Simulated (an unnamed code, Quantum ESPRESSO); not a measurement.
# AlP (F-43m): third-order response, part 3 of 3

Aim: Raman and infrared lines of AlP (F-43m).

Quantum ESPRESSO 8.0 development, patched; DFT LDA, scalar-relativistic, plane waves, PseudoDojo norm-conserving pseudopotentials.

So far. Step 5 (Linear response at Γ): The acoustic modes at Γ come out as far as 0.4 cm⁻¹ from zero, where they should vanish, a small numerical error; the Born charges miss their sum rule by 0.051 e, too much: mesh or cutoff is short for the field response. Step 6 (Zone-centre analysis): The rule moves no optical mode by more than 0.1 cm⁻¹. The relaxed cell has a = 5.427 Å (conventional setting).

The database entry behind the starting cell differs from later determinations by our own check (0.1 to 0.3 % short, probably kX units), so it need not match the best structure at ambient conditions.

### 8. Sum rules set otherwise (asr no)

Without the rule the raw error of the acoustic modes shows.

Contents of dynmat.in:

```
 &input
    fildyn='g.dyn',
    asr='no',
    fileig='dynmat.eig',
    lperm=.true.,
 /
```

The run is started by

```sh
> dynmat.x -in dynmat.in > dynmat.out
```

The program printed:

```text
[banner, memory and clock lines left out]
Program DYNMAT v.8.0dev

     Reading Dynamical Matrix from file g.dyn
     ...Force constants read
     ...epsilon and Z* read
     ...Raman cross sections read
     A direction for q was not specified:TO-LO splitting will be absent

     Polarizability (A^3 units)
     multiply by 0.284128 for Clausius-Mossotti correction (not under assume_isolated = 'mt')
        24.029586    0.000000   -0.000000
         0.000000   24.029586   -0.000000
        -0.000000   -0.000000   24.029586

     IR activities are in (D/A)^2/amu units
     Raman activities are in A^4/amu units
     multiply Raman by 0.006517 for Clausius-Mossotti correction (not under assume_isolated = 'mt')

# mode   [cm-1]    [THz]      IR          Raman   depol.fact
    1     -0.43   -0.0130    0.0010         0.0005    0.7500
    2     -0.43   -0.0130    0.0010         0.0005    0.7500
    3     -0.43   -0.0130    0.0010         0.0005    0.7500
    4    441.02   13.2214    7.8701        28.5345    0.7500
    5    441.02   13.2214    7.8701        28.5345    0.7500
    6    441.02   13.2214    7.8701        28.5345    0.7500

Electronic dielectric permittivity tensor (relative, adimensional)
         8.558637    0.000000   -0.000000
         0.000000    8.558637   -0.000000
        -0.000000   -0.000000    8.558637

 ... with zone-center polar mode contributions
        10.718894    0.000000    0.000000
         0.000000   10.718894   -0.000000
         0.000000   -0.000000   10.718894
```

Zone-centre frequencies as printed; negative means imaginary. Modes:

| mode | frequency (cm⁻¹) |
| --- | --- |
| 1 | -0.43 |
| 2 | -0.43 |
| 3 | -0.43 |
| 4 | 441 |
| 5 | 441 |
| 6 | 441 |

Against the first rule no mode moves by more than 0.5 cm⁻¹.

### 9. Modes along a direction of q (1 0 0)

A longitudinal polar mode sets up a macroscopic field that stiffens it; the term hangs on the direction from which q goes to zero.

Contents of dynmat.in:

```
 &input
    fildyn='g.dyn',
    asr='simple',
    fileig='dynmat.eig',
    q(1)=1.0,
    q(2)=0.0,
    q(3)=0.0,
 /
```

The run is started by

```sh
> dynmat.x -in dynmat.in > dynmat.out
```

The program printed:

```text
[banner, memory and clock lines left out]
Program DYNMAT v.8.0dev

     Reading Dynamical Matrix from file g.dyn
     ...Force constants read
     ...epsilon and Z* read
     ...Raman cross sections read

     Polarizability (A^3 units)
     multiply by 0.284128 for Clausius-Mossotti correction (not under assume_isolated = 'mt')
        24.029586    0.000000   -0.000000
         0.000000   24.029586   -0.000000
        -0.000000   -0.000000   24.029586

     IR activities are in (D/A)^2/amu units
     Raman activities are in A^4/amu units
     multiply Raman by 0.006517 for Clausius-Mossotti correction (not under assume_isolated = 'mt')

# mode   [cm-1]    [THz]      IR          Raman   depol.fact
    1     -0.00   -0.0000    0.0000         0.0005    0.7500
    2     -0.00   -0.0000    0.0000         0.0005    0.7500
    3      0.00    0.0000    0.0000         0.0005    0.7500
    4    441.02   13.2215    7.8826        28.5345    0.7500
    5    441.02   13.2215    7.8826        28.5345    0.7500
    6    493.63   14.7986    7.8826        28.5345    0.7500
```

Read from the output:

```
highest mode moved by the LO-TO term : 493.6 cm⁻¹
```

Zone-centre frequencies as printed; negative means imaginary. Modes:

```csv
mode,frequency (cm⁻¹)
1,0
2,0
3,0
4,441
5,441
6,493.6
```

The field moves one mode, from 441 to 494 cm⁻¹; the others stay.

### 10. A second program

A second program on the same cell, potentials, cutoff and meshes tests the implementation of the phonon response, not its convergence. Its field response is summed in its own way. Its k mesh is centred on Γ.

This step: DFT LDA, scalar-relativistic, plane waves, PseudoDojo norm-conserving pseudopotentials (unnamed code).

Contents of input.yaml:

```yaml
crystal:
  lattice:
    - [-2.713277509, 0.0, 2.713277509]
    - [0.0, 2.713277509, 2.713277509]
    - [-2.713277509, 2.713277509, 0.0]
  atoms:
    - { symbol: Al, position: [0.0, 0.0, 0.0] }
    - { symbol: P, position: [0.25, 0.25, 0.25] }
kpoints:
  mp_grid: { grid: [8, 8, 8] }
hamiltonian:
  xc: lda
  pseudopotentials: { kind: nc, accuracy: standard }
scf:
  occupations: { method: fixed }
output:
  eigenvalues: true
basis:
  ecutwfc: 653.073
phonons:
  method: dfpt
  dielectric: true
  rigid_motions: translations
  raman: true
```

The run is started by

```sh
> dft run input.yaml --threads 2 --pin off --max-ram 4096MiB --backend cpu --events-out ev --progress --plain --runs-dir out
```

The program printed:

```text
Warning: basis.ecutwfc = 653.073 eV is below the records' recommended 653.07327 eV, and the density's cutoff is lower with it unless basis.ecutrho_ratio is high enough to keep the records' density cutoff: compare with a run at a higher cutoff
Engine: dft, x86_64-unknown-linux-gnu
Pseudopotentials: kind: nc
Pseudopotential: Al, nc, valence charge 3, recommended cutoff 598.650497 eV (normal), Al.nc.paw (PseudoDojo's, or run here from an input of PseudoDojo's; its table is named by hamiltonian.pseudopotentials.accuracy)
Pseudopotential: P, nc, valence charge 5, recommended cutoff 653.07327 eV (normal), P.nc.paw (PseudoDojo's, or run here from an input of PseudoDojo's; its table is named by hamiltonian.pseudopotentials.accuracy)
Functional definition: SPW92
  exchange = slater_x
  correlation = pw_c
Crystal: 2 atoms, lattice volume = 39.950 Å³
Basis set: ecut = 653.073 eV, 1459 PW (Γ), exchange–correlation on 64×64×64 points (8 copies of the dense FFT grid, shifted against one another)
Bands: 8, of which v1, the nominal top of the filled ones, is band 4 counted from 1 (3 counted from 0)
Symmetry: 24 space group operations
k-points: 95 of 512 (irreducible under 4 space group operations, time reversal used)
Non-local potential: Al, projectors of the file, l = 0: 2, l = 1: 2, l = 2: 2
Non-local potential: P, projectors of the file, l = 0: 2, l = 1: 2, l = 2: 2
Initial density: superposition of atomic densities (chi_scale 0.1, normalization cell, long waves kept (reshape's long-wave potential 0.00 eV rms))
Initial wavefunctions: pseudopotential atomic-orbital guess
Functional: x = slater, c = lda
SCF iter   1: F=—  HF=-255.098994 eV  |F-HF|=—  |Δ(HF+E_count)|=         —  Δρ=4.63e-2  dr2=1.09e0  ethr=3.10e-3  ⟨swp⟩=5.2  Hψ=5581  notcnv=0  defer=175
preconditioner: auto → none  [insulator: Δε(μ)=2.125 eV  Ē_g=10.275 eV  n_scr=8 (ndim 8)  ℏωp=16.6 eV  f_vac=0.000  ε∞_Penn≈3.6]
SCF iter   2: F=—  HF=-254.779358 eV  |F-HF|=—  |Δ(HF+E_count)|=   3.20e-1  Δρ=1.84e-2  dr2=9.34e-2  ethr=3.10e-3  ⟨swp⟩=3.6  Hψ=2274  notcnv=0  defer=172
SCF iter   3: F=—  HF=-254.760550 eV  |F-HF|=—  |Δ(HF+E_count)|=   1.88e-2  Δρ=6.10e-3  dr2=1.06e-2  ethr=1.17e-3  ⟨swp⟩=1.0  Hψ=760  notcnv=0  defer=149
SCF iter   4: F=—  HF=-254.758651 eV  |F-HF|=—  |Δ(HF+E_count)|=   1.90e-3  Δρ=4.87e-4  dr2=8.07e-5  ethr=1.32e-4  ⟨swp⟩=2.3  Hψ=1003  notcnv=0  defer=163
SCF iter   5: F=—  HF=-254.758666 eV  |F-HF|=—  |Δ(HF+E_count)|=   1.43e-5  Δρ=6.48e-5  dr2=9.50e-7  ethr=1.01e-6  ⟨swp⟩=2.2  Hψ=1156  notcnv=0  defer=174
SCF iter   6: F=—  HF=-254.758666 eV  |F-HF|=—  |Δ(HF+E_count)|=   1.85e-8  Δρ=1.17e-5  dr2=2.99e-8  ethr=1.19e-8  ⟨swp⟩=2.6  Hψ=1139  notcnv=0  defer=21
SCF iter   7: F=—  HF=-254.758666 eV  |F-HF|=—  |Δ(HF+E_count)|=   1.00e-9  Δρ=1.61e-6  dr2=6.78e-10  ethr=3.73e-10  ⟨swp⟩=2.1  Hψ=1133  notcnv=0  defer=21
SCF iter   8: F=-254.758666 eV  HF=-254.758666 eV  |F-HF|=9.95e-13  |Δ(HF+E_count)|=  1.41e-10  Δρ=1.54e-7  dr2=5.55e-12  ethr=1.25e-12  ⟨swp⟩=9.5  Hψ=6153  notcnv=0
SCF 1 converged in 8 iterations: F = -254.758666 eV  dr2 = 5.55e-12
DFPT response loops at Γ: preconditioner auto → none (the input reference at scf.mixing.eps_inf says where Resta's filter doesn't serve); β = 0.50; Broyden in place of MSR1
── the response to a field inside a basis, on 10×10×10 k-points: an SCF that follows is theirs, and a resumed run solves both again ──
Bands: 5, of which v1, the nominal top of the filled ones, is band 4 counted from 1 (3 counted from 0)
k-points: 110
Initial density: handed on by an earlier stage of this run
Initial wavefunctions: pseudopotential atomic-orbital guess (no wavefunctions were taken with the density)
Eigensolver: Dense (110 Hₖ)
SCF iter   1: F=—  HF=-254.759273 eV  |F-HF|=—  |Δ(HF+E_count)|=         —  Δρ=5.07e-5  dr2=1.51e-6  ethr=1.00e-1
preconditioner: auto → none  [insulator: Δε(μ)=1.585 eV  Ē_g=7.792 eV  n_scr=8 (ndim 8)  ℏωp=16.6 eV  f_vac=0.000  ε∞_Penn≈5.5]
SCF iter   2: F=—  HF=-254.759272 eV  |F-HF|=—  |Δ(HF+E_count)|=   4.28e-7  Δρ=1.61e-5  dr2=5.82e-8  ethr=1.89e-8
SCF iter   3: F=—  HF=-254.759272 eV  |F-HF|=—  |Δ(HF+E_count)|=   8.23e-9  Δρ=6.85e-6  dr2=8.69e-9  ethr=7.28e-10
SCF iter   4: F=-254.759272 eV  HF=-254.759272 eV  |F-HF|=7.29e-11  |Δ(HF+E_count)|=   4.13e-9  Δρ=7.60e-7  dr2=8.26e-11  ethr=1.09e-10
SCF 1 converged in 4 iterations: F = -254.759272 eV  dr2 = 8.26e-11
DFPT response loops at Γ: mixed as the last ones told, above
DFPT response loops at Γ: mixed as the last ones told, above
WARN: field response: ε∞ stands inside a basis, on 10×10×10 points; the force constants stand on the 8×8×8 k-mesh, whose period is 13.33 times the interband length at k = (0.0000, 0.0000, 0.0000), direct gap 3.246 eV, under 14: take them and everything formed from them as unconverged, and compare with a denser kpoints.mp_grid
SCF converged after 8 iterations
Free energy (F): -254.758666 eV
Harris-Foulkes:  -254.758666 eV  (|F-HF|=9.95e-13)
Internal energy: -254.758666 eV  (E = F + TS)
E sigma→0 (E₀):  -254.758666 eV
Fermi energy:    5.014849 eV
--- Per-component energies (eV) ---
  E_band       = 4.055258
  E_kinetic    = 93.025946
  E_local      = -88.163069  (includes V_loc(G=0)·N_el)
  E_nonlocal   = 41.060957
  E_hartree    = 24.597704
  E_xc         = -86.535641
  E_vxc        = -91.063994  (∫ρ·V_xc dr)
  E_ewald      = -238.744563
  E_smearing   = -0.000000  (= −TS)
  E_closure    = 0.000000  (closes the sum)
  Σ components = -254.758666   (vs F -254.758666, Δ=0.00e0)
--- Band table (eV; the first three rows and the last of 95) ---
  k-point 0: bands = ["-6.6047", "5.0148", "5.0148", "5.0148", "8.2610", "9.5160", "9.5160", "9.5160"]
  k-point 1: bands = ["-6.4280", "3.7600", "4.8623", "4.8623", "8.6672", "9.8043", "9.8043", "10.0565"]
  k-point 2: bands = ["-5.9295", "1.7701", "4.5614", "4.5614", "8.2639", "10.1087", "10.1087", "11.9013"]
  k-point 94: bands = ["-4.1801", "-0.4010", "2.8587", "2.8587", "6.4344", "7.3497", "16.0502", "16.0502"]
--- Phonons (Γ-DFPT): 2 representative perturbations + reference, on 95 of 512 k-points (Σ response iterations 5) ---
  k mesh reduced under 4 symmetry operations, with k and −k counted as one. Each operation leaves every solved perturbation unchanged. A smaller set is not considered because the run solves the response to a homogeneous field
  ASR residual: 8.952e-5 → 0.000e0 eV/Å²; symmetrization residual: 1.588e-7 eV/Å²
  ASR residual per site (eV/Å²): 3.44e-6 8.95e-5
  Γ frequencies (cm⁻¹): 0.00 0.00 0.00 441.02 441.02 441.02
  ε∞ (high-frequency dielectric tensor):
        8.307510    -0.000000     0.000000
       -0.000000     8.307510    -0.000000
        0.000000    -0.000000     8.307510
  ε⁰ (static dielectric tensor: ions relaxed, cell fixed):
       10.437998    -0.000000     0.000000
       -0.000000    10.437998    -0.000000
        0.000000    -0.000000    10.437998
  ε⁰ − ε∞ (ionic part):
        2.130489    -0.000000     0.000000
       -0.000000     2.130489    -0.000000
        0.000000    -0.000000     2.130489
  softest optical mode at Γ: 441.02 cm⁻¹; the repairs (sum rule, projections) moved no ω² at Γ by more than (0.89 cm⁻¹)²
  Born effective charges Z* (e; rows j = field, columns β = displacement):
    site 0:
         2.20256   -0.00000   -0.00000
         0.00000    2.20256    0.00000
         0.00000    0.00000    2.20256
    site 1:
        -2.20256    0.00000    0.00000
        -0.00000   -2.20256   -0.00000
        -0.00000   -0.00000   -2.20256
  Z* charge neutrality: 2.390e-4 e pre-enforcement
  solved inside a basis spanned on kpoints, on 10×10×10 k-points transformed towards the longest dipole: ε∞ is read to err by 2.3e-2, Z* by 7.4e-3 e (field_mesh: kpoints solves on kpoints); Z* is corrected for what the basis lacks
  Raman tensors (in the event stream and the table raman_tensors.tsv): an entry may err by 3.4e-3 Å², one of the second-order susceptibility by 3.2e-2 pm/V (basis, points and sum rule); their sum over the sites missed zero by 2.919e-5 Å² ahead of its enforcement
  optical modes at Γ without the LO–TO term, one row a degenerate level:
      ω (cm⁻¹)  modes    IR ((D/Å)²/amu)  static Raman (Å⁴/amu)  depolarisation
        441.02      3            23.2848                87.5008           0.750
  optical modes at Γ + LO–TO along q̂ = [1.0000, 0.0000, 0.0000]:
      ω (cm⁻¹)  modes    IR ((D/Å)²/amu)  static Raman (Å⁴/amu)  depolarisation
        441.02      2            15.5232                58.3338           0.750
        494.35      1             7.7616                85.1664           0.750
  optical modes at Γ + LO–TO along q̂ = [0.0000, 1.0000, 0.0000]:
      ω (cm⁻¹)  modes    IR ((D/Å)²/amu)  static Raman (Å⁴/amu)  depolarisation
        441.02      2            15.5232                58.3338           0.750
        494.35      1             7.7616                85.1664           0.750
  optical modes at Γ + LO–TO along q̂ = [0.0000, 0.0000, 1.0000]:
      ω (cm⁻¹)  modes    IR ((D/Å)²/amu)  static Raman (Å⁴/amu)  depolarisation
        441.02      2            15.5232                58.3338           0.750
        494.35      1             7.7616                85.1664           0.750
```

The job ended after 54 s (2 threads; peak memory 0.67 GiB; 100 s of CPU time).

Read from the output:

```yaml
sum_rule_residual_before_enforcement: 8.95e-5 eV/Å²
miss_of_the_charge_sum_rule: 2.39e-4 e
estimated_error_of_the_dielectric_tensor: 0.02306
estimated_error_of_the_born_charges: 0.007420 e
mean_high_frequency_dielectric_constant: 8.307
largest_born_charge_in_size_third_of_the_trace: 2.203 e
mean_static_dielectric_constant: 10.44
highest_mode_moved_by_the_lo_to_term: 494.4 cm⁻¹
```

Transverse modes. Lines of the infrared spectrum (strongest = 100):

```csv
position (cm⁻¹),label,"IR intensity ((D/Å)²/amu), degenerate modes summed, relative"
441,T2,100
```

Activity x (w_L - w)^4 (n + 1)/w, 532 nm, 300 K. Lines of the Raman spectrum (strongest = 100):

```
position (cm⁻¹)  label  Stokes intensity, strongest 100
            441     T2                              100
```

The log warns that the force constants on this k mesh are to be taken as unconverged.

### 11. The two compared: QE PseudoDojo and the unnamed code, PseudoDojo

Numbers from this step:

```
root-mean-square difference : 0 cm⁻¹
largest difference          : 0 cm⁻¹
```

Frequencies side by side, by row:

| q (reciprocal lattice) | mode | QE PseudoDojo (cm⁻¹) | unnamed code, PseudoDojo (cm⁻¹) |
| --- | --- | --- | --- |
| 0 0 0 | 1 | 0 | 0 |
| 0 0 0 | 2 | 0 | 0 |
| 0 0 0 | 3 | 0 | 0 |
| 0 0 0 | 4 | 441 | 441 |
| 0 0 0 | 5 | 441 | 441 |
| 0 0 0 | 6 | 441 | 441 |

The two runs side by side. Further quantities:

```csv
quantity,QE PseudoDojo,"unnamed code, PseudoDojo"
mean ε∞,8.559,8.307
"largest Born charge in size (e; the first before, the second after the charge sum rule)",2.245,2.203
summed IR intensity ((D/Å)²/amu),23.65,23.29
summed Raman activity (Å⁴/amu),85.6,87.5
```

At the zone centre the largest difference (acoustic modes at Γ apart) is 0.002 % of the highest mode; ε∞ differs by 3.0 %.

### 12. Summary of results

```json
{"space group after relaxation": "F-43m", "volume per atom": "20.0 Å³", "gap on the k-mesh": "1.42 eV", "highest optical zone-centre mode (no LO-TO term)": "441.0 cm⁻¹", "highest mode moved by the LO-TO term (probably not converged in the k mesh)": "493.6 cm⁻¹", "mean high-frequency dielectric constant (probably not converged in the k mesh)": "8.56", "largest Born charge in size (third of the trace) (probably not converged in the k mesh)": "2.25 e", "mean static dielectric constant (probably not converged in the k mesh)": "10.7", "imaginary optical modes at the zone centre (no q mesh in this session)": "none", "largest difference from the unnamed code, PseudoDojo": "0 cm⁻¹"}
```

What this shows: The largest Raman activity of AlP (F-43m) lies at 441 cm⁻¹ and the strongest infrared line at 441 cm⁻¹ (transverse modes). At the LDA level the optical modes of AlP (F-43m) at the zone centre (no LO-TO term) lie at 441 cm⁻¹. Along the directions run, the highest mode that the macroscopic field moves lies at 494 cm⁻¹. Lattice motion raises the mean dielectric constant from 8.559 to 10.72. The Born charges miss their sum rule by 0.051 e, a sign that the k mesh or the cutoff is short for the field response. The Raman intensities rest on static tensors of the transverse modes; green light lies near or above this gap, where resonance changes them. ε∞, the Born charges and what follows from them are probably not converged in the k mesh. The Lyddane-Sachs-Teller relation holds: (ωLO/ωTO)² is 1.25 and ε₀/ε∞ is 1.25. QE PseudoDojo and the unnamed code, PseudoDojo agree to 0.01 cm⁻¹ (0.002 % of the highest mode compared) on all solved modes but the acoustic ones at Γ, without the LO-TO term. These are harmonic frequencies at zero temperature: anharmonic shifts and linewidths and thermal expansion are left out. The unnamed code's log warns that force constants on this k mesh are to be taken as unconverged, an error that the frequencies of both programs share. The build is a development version in which the Raman tensors of release 7.5 are mended; dynmat.x leaves out the electro-optic term of LO lines.

[Host names and launcher messages were left out of these logs when they were recorded.]

[Logs are printed without paths, hosts, clocks, repeated set-up lines and the standing remarks that a program may print on its own settings, such as how far it seeks lower states.]

[Hosts, paths, dates, database ids (printed as entryN), source tags and the programs' standing remarks are cut or masked in the printed files.]
